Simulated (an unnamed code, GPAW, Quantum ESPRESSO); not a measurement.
# Angle-resolved view of monolayer H-TaSe2, part 2 of 7

Wanted: the bands by layer, the work function or ionisation potential, and valence spectra of monolayer H-TaSe2. The plain 1×1 cell leaves out the charge-density wave that the real sheet forms.

What experiments report for this system:
- Band energy, second non-dispersive CDW state, below Fermi level: 0.9 eV (ARPES; MBE monolayer on bilayer graphene; Weak non-dispersive feature seen near graphene K point, overlapping graphene pi bands; charge-density-wave phase on a substrate.). “Controlling structure and interfacial interaction of monolayer TaSe2 on bilayer graphene”, 2024, arxiv:2407.19207.
- Band energy, lower non-dispersive band, below Fermi level: 0.9 eV (ARPES; MBE-grown monolayer on bilayer graphene; 10 K; Weak non-dispersive state, seen in the graphene K-point spectrum and overlapping graphene pi bands; charge density wave phase). “Controlling structure and interfacial interaction of monolayer TaSe2 on bilayer graphene”, 2024, pmc:11018566.

unnamed code, Quantum ESPRESSO 7.5 and GPAW 26.7.0; DFT, PBEsol, plane-wave PAW, default files, scalar-relativistic (the session's first sound run).

So far: Starting point; Bands by layer.

## 2. Bands by layer (continued)

Maxima picked by a test of local sharpness, so broad peaks and shoulders can be missing; peaks within 0.45 eV of a curve's cut are left out. Valence peaks, by row:

| photon energy (eV) | binding energy (eV) | height (% of the maximum within 13 eV) | main shell | its share (%) |
| --- | --- | --- | --- | --- |
| 21.2 | 4.6 | 58.92 | Se 4p | 49.94 |
| 21.2 | 3.7 | 70.47 | Se 4p | 52.43 |
| 21.2 | 2.6 | 74.82 | Ta 5d | 50.98 |
| 21.2 | 1.45 | 100 | Se 4p | 56.63 |
| 21.2 | 0.2 | 52.73 | Ta 5d | 81.93 |
| 60 | 12.35 | 89.81 | Se 4s | 66.45 |
| 60 | 4.6 | 64.19 | Ta 5d | 73.47 |
| 60 | 3.65 | 76.07 | Ta 5d | 70.97 |
| 60 | 2.55 | 80.85 | Ta 5d | 76.35 |
| 60 | 1.45 | 100 | Ta 5d | 69.32 |
| 60 | 0.2 | 74.59 | Ta 5d | 92.89 |
| 1487 | 12.35 | 100 | Se 4s | 85.54 |
| 1487 | 4.6 | 51.94 | Se 4p | 54.37 |
| 1487 | 3.7 | 64.1 | Se 4p | 55.32 |
| 1487 | 2.65 | 63.18 | Se 4p | 56.46 |
| 1487 | 1.45 | 87.04 | Se 4p | 62.43 |
| 1487 | 0.2 | 40.05 | Ta 5d | 75.63 |
| 5950 | 12.35 | 100 | Se 4s | 91.43 |
| 5950 | 4.65 | 28.87 | Se 4p | 45.82 |
| 5950 | 3.7 | 36.16 | Se 4p | 46.44 |
| 5950 | 2.65 | 33.39 | Se 4p | 50.58 |
| 5950 | 1.45 | 45.78 | Se 4p | 56.21 |
| 5950 | 0.2 | 22.53 | Ta 5d | 77.15 |

From the Fermi level. The planar mean, electrostatic potential by z:

z (Å), planar mean, electrostatic potential (eV) and a bar from the least value:
```
      0.0        5.4 ##############################
      0.5        5.4 ##############################
      1.0        5.4 ##############################
      1.5        5.4 ##############################
      2.0        5.4 ##############################
      2.5        5.4 ##############################
      3.0        5.4 ##############################
      3.5        5.4 ##############################
      4.0        5.4 ##############################
      4.5        5.4 ##############################
      5.0        5.4 ##############################
      5.5        5.3 ##############################
      6.0        4.9 #############################
      6.5        2.7 ##########################
      7.0       -2.5 ##################
      7.5       -4.0 ################
      8.0       -4.9 ##############
      8.5       -7.0 ###########
      9.0      -14.4 
      9.5      -12.2 ###
     10.0       -5.7 #############
     10.5       -4.6 ###############
     11.0       -3.7 ################
     11.5       -1.1 ####################
     12.0        3.9 ############################
     12.5        5.1 #############################
     13.0        5.3 ##############################
     13.5        5.4 ##############################
     14.0        5.4 ##############################
     14.5        5.4 ##############################
     15.0        5.4 ##############################
     15.5        5.4 ##############################
     16.0        5.4 ##############################
     16.5        5.4 ##############################
     17.0        5.4 ##############################
     17.5        5.4 ##############################
     18.0        5.4 ##############################
```

Shapes are the site's partial DOS without matrix elements, which overweights lines from ligand s bands. Table of intensity by emission energy less the core level's binding energy, zero at the Fermi level; read off at these points; values in % of the unpolarised maximum:

| emission energy less the core level's binding energy (eV) | Se K-beta valence | Se K-beta valence, E along x | Se K-beta valence, E along y | Se K-beta valence, E along z | Se L3-N1 | Ta L-beta5 |
| --- | --- | --- | --- | --- | --- | --- |
| -15.0 | 2.30 | 2.24 | 2.24 | 2.41 | 9.06 | 11.1 |
| -14.0 | 3.20 | 3.11 | 3.11 | 3.35 | 29.4 | 14.9 |
| -13.0 | 4.25 | 4.18 | 4.18 | 4.37 | 80.0 | 19.0 |
| -12.0 | 4.59 | 4.54 | 4.54 | 4.68 | 78.7 | 21.0 |
| -11.0 | 4.79 | 4.76 | 4.76 | 4.82 | 19.0 | 20.7 |
| -10.0 | 5.80 | 5.81 | 5.81 | 5.77 | 6.48 | 20.9 |
| -9.0 | 7.88 | 7.95 | 7.95 | 7.72 | 3.35 | 23.3 |
| -8.0 | 11.8 | 12.0 | 12.0 | 11.3 | 2.19 | 29.0 |
| -7.0 | 20.1 | 20.7 | 20.7 | 18.8 | 1.84 | 39.1 |
| -6.0 | 38.4 | 40.0 | 40.0 | 35.2 | 2.74 | 54.2 |
| -5.0 | 66.0 | 67.6 | 67.6 | 62.8 | 5.14 | 72.2 |
| -4.0 | 86.8 | 84.9 | 84.9 | 90.4 | 6.68 | 88.1 |
| -3.0 | 96.4 | 94.7 | 94.7 | 99.7 | 4.57 | 97.9 |
| -2.4 | 99.5 | 97.4 | 97.3 | 104 | 3.37 | 100.0 |
| -2.0 | 99.9 | 95.9 | 95.9 | 107 | 3.25 | 99.5 |
| -1.8 | 99.0 | 94.1 | 94.1 | 109 | 3.27 | 98.6 |
| -1.0 | 83.8 | 77.6 | 77.6 | 95.4 | 2.44 | 91.1 |
| 0.0 | 48.4 | 44.8 | 44.9 | 54.6 | 1.15 | 74.4 |
| 1.0 | 24.7 | 22.9 | 23.0 | 27.4 | 0.554 | 54.5 |

Window up to 6.0 eV. Shell moments, by row:

| element | shell | occupied states an atom | centre of occupied part (eV) | rms width of occupied part (eV) | centre up to the window's top (eV) | rms width up to the window's top (eV) |
| --- | --- | --- | --- | --- | --- | --- |
| Se | 4s | 1.801 | -11.78 | 2.705 | -10.74 | 4.741 |
| Se | 4p | 4.272 | -2.887 | 1.784 | -1.292 | 3.265 |
| Ta | 6s | 0.6195 | -8.175 | 4.604 | -2.406 | 7.382 |
| Ta | 6p* | 0.2779 | -3.507 | 3.368 | 3.592 | 3.536 |
| Ta | 5d | 3.891 | -3.333 | 3.203 | 0.5609 | 3.973 |

Shapes are the site's partial DOS without matrix elements, which overweights lines from ligand s bands. Emission peaks, by row:

| line | energy (eV) | height (%) |
| --- | --- | --- |
| Se K-beta valence | -2.1 | 100 |
| Se K-beta valence, E along x | -2.4 | 97.4 |
| Se K-beta valence, E along y | -2.4 | 97.36 |
| Se K-beta valence, E along z | -1.75 | 108.6 |
| Se L3-N1 | -12.5 | 100 |
| Se L3-N1 | -3.9 | 6.724 |
| Ta L-beta5 | -2.35 | 100 |

The spectra weight each projected shell by its atomic cross section (Dirac–Hartree–Slater) and angular factor, for linear light with the analyser at 54.7° from the polarisation. Broadening, on top of any smearing of the DOS itself: a Gaussian of 0.35 eV and a Lorentzian of 0.2 eV plus 0 times the binding energy (full widths), Fermi edge at 300 K. Each atom is damped by exp[−depth/(λ cos θ)], θ = 60° from the normal, λ from the universal curve. The files freeze Ta 4f, so the spectra stop above those lines. Curves are cut 10 eV under the photon energy, above any shell that the free atom's threshold puts out of reach, or at the lower edge of the window: 11.2 eV at 21.2 eV, 16 eV at 60 eV, 16 eV at 1486.7 eV and 16 eV at 5950 eV. A star in tables and legends marks shells that hold the states left over by the projection (1.1 % of the filled ones), a stand-in for orbitals that the files don't project on. Dipole terms alone, which is rough above 3 keV; no background, satellites or final-state effects.

Share of each shell in the spectrum's area (%), by photon energy:

| shell | 21.2 eV | 60 eV | 1486.7 eV | 5950 eV |
| --- | --- | --- | --- | --- |
| Se 4s | 0.0 | 16.2 | 26.5 | 42.0 |
| Se 4p | 49.7 | 18.8 | 40.2 | 28.2 |
| Ta 6s | 0.0 | 0.3 | 0.9 | 2.2 |
| Ta 5d | 50.1 | 64.5 | 32.2 | 27.3 |

Regions along c: top from 10.4 to 14.8 Å, middle from 8.6 to 9.8 Å.

States with weight above 0.08 nearest the zero at S of the zone, within the window kept, -5.7 to 4.9 eV (levels that the program groups as degenerate share a row):

| E (eV) | weight, total | weight, top | weight, middle | spin |
| --- | --- | --- | --- | --- |
| -2.45 | 1.00 | 0.23 | 0.19 | down |
| -2.45 | 1.00 | 0.23 | 0.19 | up |
| -1.59 | 1.00 | 0.30 | 0.13 | down |
| -1.59 | 1.00 | 0.30 | 0.13 | up |
| -0.73 | 1.00 | 0.33 | 0.09 | down |
| -0.73 | 1.00 | 0.33 | 0.09 | up |
| -0.38 | 1.00 | 0.14 | 0.45 | down |
| -0.38 | 1.00 | 0.14 | 0.45 | up |
| 3.45 | 1.00 | 0.03 | 0.82 | down |
| 3.45 | 1.00 | 0.03 | 0.82 | up |

States with weight above 0.08 nearest the zero at Γ of the zone, within the window kept, -5.7 to 4.9 eV (levels that the program groups as degenerate share a row):

| E (eV) | weight, total | weight, top | weight, middle | spin |
| --- | --- | --- | --- | --- |
| -1.82 | 1.00 | 0.13 | 0.48 | down |
| -1.82 | 1.00 | 0.13 | 0.48 | up |
| -1.68 | 1.00 | 0.32 | 0.07 | down |
| -1.68 | 1.00 | 0.32 | 0.07 | up |
| -0.70 | 1.00 | 0.21 | 0.21 | down |
| -0.70 | 1.00 | 0.21 | 0.21 | up |
| -0.69 | 1.00 | 0.21 | 0.21 | down |
| -0.69 | 1.00 | 0.21 | 0.21 | up |
| 0.61 | 1.00 | 0.19 | 0.29 | down |
| 0.61 | 1.00 | 0.19 | 0.29 | up |

States with weight above 0.08 nearest the zero at N of the zone, within the window kept, -5.7 to 4.9 eV (levels that the program groups as degenerate share a row):

| E (eV) | weight, total | weight, top | weight, middle | spin |
| --- | --- | --- | --- | --- |
| -2.44 | 1.00 | 0.23 | 0.19 | down |
| -2.44 | 1.00 | 0.23 | 0.19 | up |
| -1.60 | 1.00 | 0.30 | 0.13 | down |
| -1.60 | 1.00 | 0.30 | 0.13 | up |
| -0.72 | 1.00 | 0.33 | 0.09 | down |
| -0.72 | 1.00 | 0.33 | 0.09 | up |
| -0.38 | 1.00 | 0.14 | 0.45 | down |
| -0.38 | 1.00 | 0.14 | 0.45 | up |
| 3.44 | 1.00 | 0.03 | 0.82 | down |
| 3.44 | 1.00 | 0.03 | 0.82 | up |

States with weight above 0.08 nearest the zero at P of the zone, within the window kept, -5.7 to 4.9 eV (levels that the program groups as degenerate share a row):

| E (eV) | weight, total | weight, top | weight, middle | spin |
| --- | --- | --- | --- | --- |
| -2.44 | 1.00 | 0.23 | 0.19 | down |
| -2.44 | 1.00 | 0.23 | 0.19 | up |
| -1.60 | 1.00 | 0.30 | 0.13 | down |
| -1.60 | 1.00 | 0.30 | 0.13 | up |
| -0.72 | 1.00 | 0.33 | 0.09 | down |
| -0.72 | 1.00 | 0.33 | 0.09 | up |
| -0.38 | 1.00 | 0.14 | 0.45 | down |
| -0.38 | 1.00 | 0.14 | 0.45 | up |
| 3.44 | 1.00 | 0.03 | 0.82 | down |
| 3.44 | 1.00 | 0.03 | 0.82 | up |

The largest force component on a free atom is 0.018 eV/Å, so the atoms are at rest for these settings too. The starting moments died away, so the state found is non-magnetic. At the Fermi level the DOS is 2.60 states/eV a cell, and on the broadened curves Ta 5d holds 70 % of the total there.

## 3. With spin–orbit coupling

This step: DFT, PBEsol, plane-wave PAW, default files, with spin-orbit coupling (unnamed code).

Spin–orbit coupling splits and shifts levels of heavy atoms, so the bands are solved again with spinors.

The input, input.yaml:

```yaml
crystal:
  lattice:
    - [3.3890469311, -0.0102612908, 0.0]
    - [1.704682095, 2.9291301354, 0.0]
    - [0.0, 0.0, 18.32838834]
  atoms:
    - { symbol: Se, position: [0.8337272495, 0.8337272495, 0.5914413257] }
    - { symbol: Ta, position: [0.5005455011, 0.5005455011, 0.5], spin: 0.6, spin_axis: [0, 0, -1] }
    - { symbol: Se, position: [0.8337272495, 0.8337272495, 0.4085586743] }
magnetization:
  noncollinear: true
  spin_orbit: true
kpoints:
  mp_grid: { grid: [12, 12, 1] }
  band_path:
    path:
      - [[0.5, 0.0, 0.0], [0.0, 0.0, 0.0], [0.5, 0.5, 0.0]]
      - [[0.5, -0.5, 0.0], [0.0, 0.0, 0.0]]
    npoints: 20
scf:
  occupations: { method: fermi_dirac, width: 0.02 }
  n_extra_bands: 16
hamiltonian:
  xc: pbesol
  pseudopotentials: { kind: paw_fr }
output:
  forces: true
  write_potential: true
  volumetric_format: []
  fatbands: true
```

Command:

```bash
> dft run input.yaml --threads 4 --pin off --max-ram 12288MiB --backend cpu --events-out ev --progress --plain --runs-dir out
```

Numbers of over 12 decimals in the logs are rounded to 6 here.

Output:

```text
[...]
Crystal: 3 atoms, lattice volume = 182.266 Å³
Basis set: ecut = 420 eV, 3553 PW (Γ), exchange–correlation on 48×48×250 points (8 copies of the dense FFT grid, shifted against one another)
Bands: 61, of which v1, the nominal top of the filled ones, is band 45 counted from 1 (44 counted from 0)
Symmetry: 2 space group operations + 2 with time reversal
[...]
k-points: 78 of 144 (time reversal used)
Projection manifold: j_resolved (fully-relativistic pseudo-atomic orbitals)
[...]
Starting moments: Σ|m| = 0.6 μB on 1 of 3 sites
[...]
SCF iter   8: F=—  HF=-20679.792123 eV  |F-HF|=—  |Δ(HF+E_count)|=   3.82e-4  Δρ=1.80e-3  dr2=6.41e-6  dr2_m=1.35e-3  ethr=3.06e-8  |M|=1.28e-1 ∫|m|=1.34e-1 μB  |m|>n=1.5e-1 m-floor=1.5e-1 τ_xc=8.7e-5 mc-row=1.5e-1 uncertified=5825  β_m=0.30  ⟨swp⟩=2.5  Hψ=8282  notcnv=0  defer=628
[...]
spin-set hold released at iteration 8 (site moments contracting): the magnetisation degrees of freedom join the quasi-Newton model from the next iteration; the mixer history was flushed
SCF iter   9: F=—  HF=-20679.792446 eV  |F-HF|=—  |Δ(HF+E_count)|=   3.23e-4  Δρ=1.41e-3  dr2=3.67e-6  dr2_m=8.29e-4  ethr=1.42e-8  |M|=1.19e-1 ∫|m|=1.25e-1 μB  |m|>n=1.4e-1 m-floor=1.4e-1 τ_xc=8.1e-5 mc-row=1.4e-1 uncertified=5727  β_m=0.65  ⟨swp⟩=2.8  Hψ=8073  notcnv=0  defer=628
[...]
SCF iter  18: F=-20679.793540 eV  HF=-20679.793540 eV  |F-HF|=1.09e-11  |Δ(HF+E_count)|=   5.05e-8  Δρ=1.35e-7  dr2=7.68e-12  dr2_m=7.78e-12  ethr=3.03e-12  |M|=3.62e-5 ∫|m|=3.68e-5 μB  |m|>n=0.0e0 m-floor=0.0e0 τ_xc=3.2e-10 mc-row=0.0e0  ⟨swp⟩=11.6  Hψ=30027  notcnv=0
[...]
SCF 1 converged in 18 iterations: F = -20679.793540 eV  dr2 = 7.68e-12
[...]
NSCF: frozen V_eff on 62 k-points
WARN: The output density's exchange-correlation potential varies sharply where the density is thin. Do not read a vacuum level from v_tot or v_xc, or from such a field of the output density. On a cell that repeats whose density bears no net charge and no dipole along the vacuum's axis use v_es (v_loc + v_h of the components); under efield.dipole_correction with no amplitude use v_es + v_field, which holds any externa [...]
SCF converged after 18 iterations
Magnetization: |M| = 0.0000 μB,  M = (+0.0000, -0.0000, +0.0000) μB
Absolute magnetization: 0.0000 μB (∫|m|, with the PAW one-centre terms)
  site 0: m = (+0.0000, +0.0000, +0.0000) μB, |m| = 0.0000 μB  (R = 1.06 Å)
  site 1: m = (+0.0000, -0.0000, +0.0000) μB, |m| = 0.0000 μB  (R = 1.06 Å)
  site 2: m = (-0.0000, -0.0000, +0.0000) μB, |m| = 0.0000 μB  (R = 1.06 Å)
Free energy (F): -20679.793540 eV
[...]
Internal energy: -20679.789516 eV  (E = F + TS)
E sigma→0 (E₀):  -20679.791528 eV
Entropy (-TS):   -0.004023 eV (-1.341 meV/atom)
Fermi energy:    0.572165 eV
[...]
--- Forces (eV/Å), atoms counted from 1 ---
  atom   1  Se     0.00379570     0.00217505     0.03804773
  atom   2  Ta    -0.00759148    -0.00435016    -0.00000000
  atom   3  Se     0.00379570     0.00217505    -0.03804773
  max |Σ_I F_I| component: 9.35e-8 eV/Å
--- Band table (eV; the first three rows and the last of 78) ---
  k-point 0: bands = [... 41 lower, -0.3683, -0.0296, -0.0296, 1.1580, 1.1580, 3.7978, 3.7978, 3.9656, ... 12 higher]
  k-point 1: bands = [... 41 lower, -0.4607, -0.1547, -0.1542, 1.1040, 1.1040, 3.6410, 3.6420, 3.7734, ... 12 higher]
  k-point 2: bands = [... 41 lower, -0.8042, -0.4263, -0.4258, 0.8622, 0.8624, 3.2531, 3.2542, 3.6892, ... 12 higher]
  k-point 77: bands = [... 41 lower, -0.7641, -0.3353, -0.1293, 0.9514, 0.9680, 3.3125, 3.3677, 3.5641, ... 12 higher]
```

Wall time 3.6 min (4 threads of Intel Xeon at 2.70GHz, shared host); peak memory 2 GiB; 14 min of CPU time.

This step gave:

* free energy: -20679.7935 eV
* energy at zero smearing: -20679.7915 eV
* smearing term TS: 0.004023 eV
* Fermi energy: 0.5722 eV
* symmetry operations: 2
* work function, upper face: 5.339 eV
* work function, lower face: 5.339 eV

The electronic bands at the labelled points (eV, zero at the Fermi level; # counts the bands kept):

| point | #8 | #9 | #10 | #11 | #12 | #13 | #14 | #15 |
| --- | --- | --- | --- | --- | --- | --- | --- | --- |
| S | -1.71 | -0.82 | -0.82 | -0.38 | -0.38 | 3.31 | 3.31 | 3.72 |
| halfway | -1.47 | -1.15 | -1.15 | -0.15 | -0.15 | 2.65 | 2.65 | 3.04 |
| Γ | -0.94 | -0.60 | -0.60 | 0.59 | 0.59 | 3.23 | 3.23 | 3.39 |
| halfway | -1.47 | -1.15 | -1.15 | -0.16 | -0.16 | 2.65 | 2.65 | 3.05 |
| N | -1.72 | -0.82 | -0.82 | -0.39 | -0.39 | 3.31 | 3.31 | 3.72 |
| jump to P | -1.72 | -0.82 | -0.82 | -0.39 | -0.39 | 3.31 | 3.31 | 3.72 |
| halfway | -2.71 | -1.53 | -1.48 | 0.00 | 0.28 | 2.79 | 2.84 | 3.63 |
| Γ | -0.94 | -0.60 | -0.60 | 0.59 | 0.59 | 3.23 | 3.23 | 3.39 |

Side by side:

| quantity | this run | base run | difference |
| --- | --- | --- | --- |
| work function, upper face (eV) | 5.3386 | 5.4159 | -0.0773 |
| work function, lower face (eV) | 5.3386 | 5.4159 | -0.0773 |

The two runs differ clearly in the work function, upper face: 5.34 eV against 5.42 eV.

The starting moments have collapsed: the run ends non-magnetic.

[end of part 2 of 7]

[Logs are printed without paths, hosts, clocks, repeated set-up lines and the standing remarks that a program may print on its own settings, such as how far it seeks lower states.]

[Hosts, paths, dates, database ids (printed as entryN), source tags and the programs' standing remarks are cut or masked in the printed files.]

[Maps of the electrostatic potential energy from the unnamed code leave out the sawtooth potential of an applied field or a dipole correction, so their vacuum need not be flat; work functions include it.]
